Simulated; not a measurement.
**LiCl (Fm-3m): a many-body input that goes wrong, and its mend**

A first try at the G0W0 gap of LiCl (Fm-3m), what the program said, and an input that works.

Method: G0W0 on PBE, plane waves, PAW; PAW set soft_1.

## Step 1: The starting structure

The structure is cubic, space group Fm-3m (No. 225). The conventional cell has a = 5.143 Å, b = 5.143 Å, c = 5.143 Å, α = 90.00°, β = 90.00°, γ = 90.00°. Nearest to Li lie 6 Cl at 2.57 Å. Nearest to Cl lie 6 Li at 2.57 Å. Farther neighbours and most contacts between anions are not listed.

The cell and positions come from the Crystallography Open Database and are kept as given unless a step says otherwise.

## Step 2: First try

Input file input.yaml:

```yaml
crystal:
  lattice:
    - [0.0, 2.5715, 2.5715]
    - [2.5715, 0.0, 2.5715]
    - [2.5715, 2.5715, 0.0]
  atoms:
    - { symbol: Li, position: [0.0, 0.0, 0.0] }
    - { symbol: Cl, position: [0.5, 0.5, 0.5] }
kpoints:
  mp_grid: { grid: [4, 4, 4] }
hamiltonian:
  xc: pbe
  pseudopotentials: { kind: paw, paw: { folder: soft_1 } }
scf:
  occupations: { method: fixed }
gw:
  n_empty_bands: 55
  ecut_chi: 10
  qp_bands: [v2, c2]
  qp_kpoints: band_edges
  screening: { model: contour_deformation }
```

Launch:

```bash
$ dft run input.yaml --threads 24 --pin off --max-ram 82944MiB --backend cuda --events-out ev --progress --plain --runs-dir out --devices 1 --max-vram 78GiB
```

Numbers of over 12 decimals in the logs are rounded to 6 here.

What it wrote:

```text
GPUs: using 1 of 1 available (devices: 1).
Engine: dft, aarch64-unknown-linux-gnu
Pseudopotentials: kind: paw
Pseudopotential: Li, paw, valence charge 3, recommended cutoff 420 eV (normal), soft_1/Li.paw
Pseudopotential: Cl, paw, valence charge 7, recommended cutoff 420 eV (normal), soft_1/Cl.paw
Functional definition: PBE
  parameter kappa = 0.804
  parameter beta = 0.066725
  exchange = pbe_x(kappa = kappa, mu = beta*pi^2/3)
  correlation = pbe_c(beta = beta)
device memory: the entry about to start is reckoned to put 1.7 GiB on a device that reports 150.3 GiB free (of which the cap on the GPU budget leaves the run 78.0 GiB)
GPU FFT provider: cuFFT
GPU libraries: cuBLAS 13.8.1, cuFFT 12.4.0, cuSOLVER 12.3.2
GPU matrix products: emulated (plane waves: as basis.precision tells), large ones in fixed point in workspaces of 1.00 GiB
Crystal: 2 atoms, lattice volume = 34.009 Å³
Basis set: ecut = 420 eV, 645 PW (Γ)
Bands: 9, of which v1, the nominal top of the filled ones, is band 5 counted from 1 (4 counted from 0)
Symmetry: 48 space group operations
Space group: Fm-3m (ITA 225), of the structure as read, at distance tolerance 3.2e-5 Å
k-points: 8 of 64
Non-local potential: Li, projectors of the file, l = 0: 3, l = 1: 2, l = 2: 1
Non-local potential: Cl, projectors of the file, l = 0: 2, l = 1: 2, l = 2: 1
PAW form: soft (Blöchl's): semilocal exchange-correlation on the pseudo side does not see the compensation charge
PAW one-centre angular grid: Li, 110 points (default); XC on 96 Gauss nodes
PAW one-centre angular grid: Cl, 110 points (default); XC on 64 Gauss nodes
Initial density: superposition of atomic densities (chi_scale 0.1, normalization cell, long waves kept (reshape's long-wave potential 0.00 eV rms))
Initial wavefunctions: pseudopotential atomic-orbital guess
GPU buffer pool allocated for 15625 grid points (all kernels)
GPU transforms: local potential and band sums: pruned to the plane-wave sphere, on 25×25×25
Functional: x = pbe(κ = 0.804, μ = 0.219515), c = pbe(β = 0.066725)
SCF iter   1: F=—  HF=-1287.803090 eV  |F-HF|=—  |Δ(HF+E_count)|=         —  Δρ=2.86e-2  dr2=1.93e-1  ethr=3.10e-3  ⟨swp⟩=5.6  Hψ=490  notcnv=0  defer=8
preconditioner: auto → none  [insulator: Δε(μ)=5.859 eV  Ē_g=13.736 eV  n_scr=8 (ndim 8)  ℏωp=18.0 eV  f_vac=0.000  ε∞_Penn≈2.7]
SCF iter   2: F=—  HF=-1287.819451 eV  |F-HF|=—  |Δ(HF+E_count)|=   1.64e-2  Δρ=1.36e-2  dr2=4.23e-2  ethr=1.93e-3  ⟨swp⟩=2.2  Hψ=162  notcnv=0  defer=8
SCF iter   3: F=—  HF=-1287.829186 eV  |F-HF|=—  |Δ(HF+E_count)|=   9.73e-3  Δρ=2.99e-3  dr2=2.78e-3  ethr=4.23e-4  ⟨swp⟩=2.1  Hψ=120  notcnv=0  defer=10
SCF iter   4: F=—  HF=-1287.828729 eV  |F-HF|=—  |Δ(HF+E_count)|=   4.57e-4  Δρ=4.68e-4  dr2=4.83e-5  ethr=2.78e-5  ⟨swp⟩=2.9  Hψ=124  notcnv=0  defer=13
SCF iter   5: F=—  HF=-1287.828807 eV  |F-HF|=—  |Δ(HF+E_count)|=   7.81e-5  Δρ=6.20e-5  dr2=1.93e-6  ethr=4.83e-7  ⟨swp⟩=2.4  Hψ=129  notcnv=0  defer=12
SCF iter   6: F=-1287.828807 eV  HF=-1287.828807 eV  |F-HF|=6.21e-9  |Δ(HF+E_count)|=   5.31e-7  Δρ=4.06e-6  dr2=3.78e-9  ethr=1.00e-9  ⟨swp⟩=4.2  Hψ=384  notcnv=0
SCF 1 converged in 6 iterations: F = -1287.828807 eV  dr2 = 3.78e-9
[...]
device memory: the entry about to start is reckoned to put 2.6 GiB on a device that reports 150.3 GiB free (of which the cap on the GPU budget leaves the run 78.0 GiB)
NSCF: frozen V_eff on 8 k-points
[...]
device memory: the entry about to start is reckoned to put 2.9 GiB on a device that reports 150.3 GiB free (of which the cap on the GPU budget leaves the run 78.0 GiB)
NSCF: frozen V_eff on 8 k-points
G₀W₀ screening: q 1/8
[... further progress lines ...]
device memory: the entry about to start is reckoned to put 0.3 GiB on a device that reports 150.3 GiB free (of which the cap on the GPU budget leaves the run 78.0 GiB)
NSCF: frozen V_eff on 1 k-points
SCF converged after 6 iterations
Free energy (F): -1287.828807 eV
Harris-Foulkes:  -1287.828807 eV  (|F-HF|=6.21e-9)
Internal energy: -1287.828807 eV  (E = F + TS)
E sigma→0 (E₀):  -1287.828807 eV
Fermi energy:    1.624262 eV
--- Per-component energies (eV) ---
  E_band       = -103.967464
  E_kinetic    = 169.964885
  E_local      = -328.965172  (includes V_loc(G=0)·N_el)
  E_nonlocal   = 11.491830
  E_hartree    = 96.660295
  E_xc         = -117.323505
  E_vxc        = -129.235588  (∫ρ·V_xc dr)
  E_paw        = -683.313273  (= ΣΔE_a)
  E_vpaw       = -20.544836  (= ΣTr[D̂ρ^β])
  E_aug_tail   = 0.000363  (compensation charges beyond the density's cutoff)
  E_ewald      = -436.344230
  E_smearing   = -0.000000  (= −TS)
  E_closure    = 0.000000  (closes the sum)
  Σ components = -1287.828807   (vs F -1287.828807, Δ=0.00e0)
--- Band table (eV; the first three rows and the last of 8) ---
  k-point 0: bands = ["-41.9077", "-11.7452", "1.6243", "1.6243", "1.6243", "7.9089", "13.4081", "13.4081", "13.4081"]
  k-point 1: bands = ["-41.9063", "-11.4819", "0.0605", "1.4916", "1.4916", "8.8074", "12.2225", "12.2225", "12.5161"]
  k-point 2: bands = ["-41.9050", "-11.1863", "-1.1593", "1.3723", "1.3723", "8.3582", "11.0528", "11.0528", "14.5155"]
  k-point 7: bands = ["-41.9042", "-10.9554", "-0.4668", "-0.4668", "0.5768", "11.0778", "11.7029", "11.9838", "11.9838"]
--- G₀W₀: contour deformation, 5 samples at zero and on the imaginary axis and 2 off it, 64 q-points, 55 empty bands' worth ---
  eigenvalues of the whole cell's RPA ε∞ on this k-mesh (on a slab, of 1 + 4πα/V) = 3.3223, 3.3223, 3.3223; static W/v taken at q = 0 is 0.300999
  bands read: the sum over 60 bands ends inside a degenerate multiplet in 4 slots, whose members it reads at an even weight; the widest, k=0: bands 60 to 61 (counted from 1) at 1/2 each
  gw.qp_kpoints: band_edges: 7 of 8 stored k-points solved, in 1 pass; an edge of the gap read off the rows below is read off those points alone
    valence top: of the k-points left out ik 7 came nearest to being solved in a further pass, in band 5 (counted from 1, as in the quasiparticle table): it holds the edge there only if its correction is more favourable than any solved in that band by at least 1.047 eV; those differ by 0.167 eV
    conduction bottom: of the k-points left out ik 7 came nearest to being solved in a further pass, in band 6 (counted from 1, as in the quasiparticle table): it holds the edge there only if its correction is more favourable than any solved in that band by at least 3.169 eV; those differ by 0.237 eV
    ik  band        ε_KS         Σx   Σc(E_QP)       V_xc       Z   E_QP_lin       E_QP  E_QP is
     0     4      1.6243   -21.3280     2.8414   -17.0997  0.8501     0.2206     0.2373  root
     0     5      1.6243   -21.3280     2.8414   -17.0997  0.8501     0.2206     0.2373  root
     0     6      7.9089    -6.1497    -3.3347   -10.6023  0.8543     9.0363     9.0268  root
     0     7     13.4081    -4.5034    -3.5503    -9.7879  0.8472    15.1737    15.1422  root
     1     4      1.4916   -21.2385     2.8654   -16.9607  0.8493     0.0616     0.0792  root
     1     5      1.4916   -21.2385     2.8654   -16.9607  0.8493     0.0616     0.0792  root
     1     6      8.8074    -5.4611    -3.3654   -10.0294  0.8538    10.0215    10.0102  root
     1     7     12.2225    -3.9985    -3.6437    -9.2507  0.8466    13.8558    13.8310  root
     2     4      1.3723   -21.1907     2.8936   -16.8588  0.8486    -0.0845    -0.0660  root
     2     5      1.3723   -21.1907     2.8936   -16.8588  0.8486    -0.0845    -0.0660  root
     2     6      8.3582    -4.5238    -3.2533    -8.9312  0.8572     9.5221     9.5123  root
     2     7     11.0528    -3.9370    -3.5084    -8.9788  0.8512    12.6065    12.5862  root
     3     4      1.0439   -20.7079     2.9413   -16.2901  0.8454    -0.4529    -0.4326  root
     3     5      1.0439   -20.7079     2.9413   -16.2901  0.8454    -0.4529    -0.4326  root
[...]
5     7     11.7573    -5.5800    -3.5508   -10.6256  0.8466    13.2733    13.2521  root
     6     4      0.5383   -20.3064     3.0509   -15.7016  0.8409    -1.0396    -1.0156  root
     6     5      0.5383   -20.3064     3.0509   -15.7016  0.8409    -1.0396    -1.0156  root
     6     6      9.4344    -5.0914    -3.3563    -9.7515  0.8526    10.7518    10.7382  root
     6     7      9.8742    -3.9316    -3.2067    -8.3232  0.8576    11.0697    11.0591  root
```

Wall time 1.2 s (1 × NVIDIA GB200 (shared by 2 runs) with 24 threads of Arm Neoverse V2, shared host); peak memory 1.1 GiB; 3.3 s of CPU time.

In the SCF lines HF is the Harris–Foulkes energy and dr2 the Hartree energy of the density residual, in eV; the loop may stop once dr2 is under the threshold and the program's other checks hold. Hψ counts applications of the Hamiltonian.

Q: What is the fault?

The run ended normally, though the input holds a fault or crude settings.

The fault: screening cutoff of 10 eV. Nearly all local fields and short-range correlation are left out.

It printed a gap of 8.79 eV, which is an artefact of the settings.

## Step 3: A better input

Now the one-shot GW correction: screening in the RPA, then the self-energy of the levels asked for. This step takes PAW set soft_1 files.

Edit input.yaml of step 2 so:

```diff
@@ -9,3 +9,3 @@
 kpoints:
-  mp_grid: { grid: [4, 4, 4] }
+  mp_grid: { grid: [6, 6, 6] }
 hamiltonian:
@@ -16,4 +16,4 @@
 gw:
-  n_empty_bands: 55
-  ecut_chi: 10
+  n_empty_bands: 101
+  ecut_chi: 120
   qp_bands: [v2, c2]
```

What it wrote:

```text
GPUs: using 1 of 1 available (devices: 1).
[...]
GPU FFT provider: cuFFT
GPU libraries: cuBLAS 13.8.1, cuFFT 12.4.0, cuSOLVER 12.3.2
[...]
Crystal: 2 atoms, lattice volume = 34.009 Å³
Basis set: ecut = 420 eV, 645 PW (Γ)
Bands: 9, of which v1, the nominal top of the filled ones, is band 5 counted from 1 (4 counted from 0)
[... 1 set-up line as in the run before ...]
[...]
k-points: 16 of 216
[...]
GPU buffer pool allocated for 15625 grid points (all kernels)
[...]
SCF iter   1: F=—  HF=-1287.810735 eV  |F-HF|=—  |Δ(HF+E_count)|=         —  Δρ=2.86e-2  dr2=1.93e-1  ethr=3.10e-3  ⟨swp⟩=4.6  Hψ=977  notcnv=0  defer=24
[...]
SCF iter   6: F=-1287.835037 eV  HF=-1287.835037 eV  |F-HF|=3.50e-9  |Δ(HF+E_count)|=   1.00e-6  Δρ=6.66e-6  dr2=1.11e-8  ethr=1.00e-9  ⟨swp⟩=4.6  Hψ=827  notcnv=0
SCF 1 converged in 6 iterations: F = -1287.835037 eV  dr2 = 1.11e-8
[...]
0     4      1.6183   -21.2758     2.5147   -17.1004  0.8008    -0.0679    -0.0424  root
     0     5      1.6183   -21.2758     2.5147   -17.1004  0.8008    -0.0679    -0.0424  root
     0     6      7.9053    -6.2149    -3.6249   -10.6043  0.8456     8.6738     8.6698  root
     0     7     13.4050    -4.5248    -4.0463    -9.7905  0.8334    14.6391    14.6244  root
     1     4      1.5501   -21.2283     2.5299   -17.0257  0.8006    -0.1485    -0.1224  root
     1     5      1.5501   -21.2283     2.5299   -17.0257  0.8006    -0.1485    -0.1224  root
     1     6      8.5953    -6.2434    -3.6854   -10.7603  0.8424     9.4317     9.4267  root
     1     7     12.4373    -4.7369    -3.9995    -9.8247  0.8328    13.5370    13.5257  root
[...]
14     4     -0.0878   -19.5250     2.8523   -14.7882  0.7935    -2.0135    -1.9723  root
    14     5      0.8447   -20.5250     2.6679   -16.0801  0.7980    -0.9645    -0.9322  root
    14     6     10.4843    -4.9332    -3.8202    -9.7713  0.8396    11.5106    11.5021  root
    14     7     10.8893    -5.2215    -3.8318   -10.1802  0.8380    12.0268    12.0162  root
[key lines of the parts left out:]
SCF converged after 6 iterations
Free energy (F): -1287.835037 eV
Fermi energy:    1.618253 eV
```

The job ended after 2.9 s (1 × NVIDIA GB200 (shared by 2 runs) with 24 threads; peak memory 1.1 GiB).

Numbers from this step:

| Property | Result |
| --- | --- |
| bands summed | 106 |
| RPA ε∞ on this mesh (eigenvalues) | 2.751, 2.751, 2.751 |
| plane waves in the screening matrix | 113 |
| q-points in the mesh | 216 |
| G0W0 gap on the mesh | 8.712 eV |
| k of the valence top | 0, 0, 0 |
| k of the conduction bottom | 0, 0, 0 |
| starting gap on the mesh | 6.287 eV |
| Z at the valence top | 0.8008 |
| Z at the conduction bottom | 0.8456 |
| least direct G0W0 gap on the computed points | 8.712 eV |

The gap on the mesh goes from 6.29 eV to 8.71 eV, a correction of +2.43 eV. Between the two edge states, bare exchange in place of the xc potential would open the gap by 8.56 eV, and correlation takes back 6.14 eV.

## Step 4: What came out

```
first try  : converged after 1.2 s
better run : G0W0 gap on the mesh 8.71 eV (6×6×6 mesh, 101 empty bands, screening to 120 eV, PAW set soft_1 files)
```

The second run differs in: mesh, empty bands and screening cutoff (eV). Bands and cutoff are finite, so the gap is not at the basis limit. The miss can reach some tenths of an eV and take either sign; the mesh is an error of its own.

[Paths, hosts, dates, memory and timing lines, banners, echoed tables and standing remarks are left out of the program output.]

[Logs are printed without paths, hosts, clocks, repeated set-up lines and the standing remarks that a program may print on its own settings, such as how far it seeks lower states.]

[Runs of the session that timed out or met a known fault of the program may be left out.]

[Cells called generated may have been cut or substituted from an entry of the Crystallography Open Database or the Materials Project.]

[Hosts, paths, dates, database ids (printed as entryN), source tags and the programs' standing remarks are cut or masked in the printed files.]
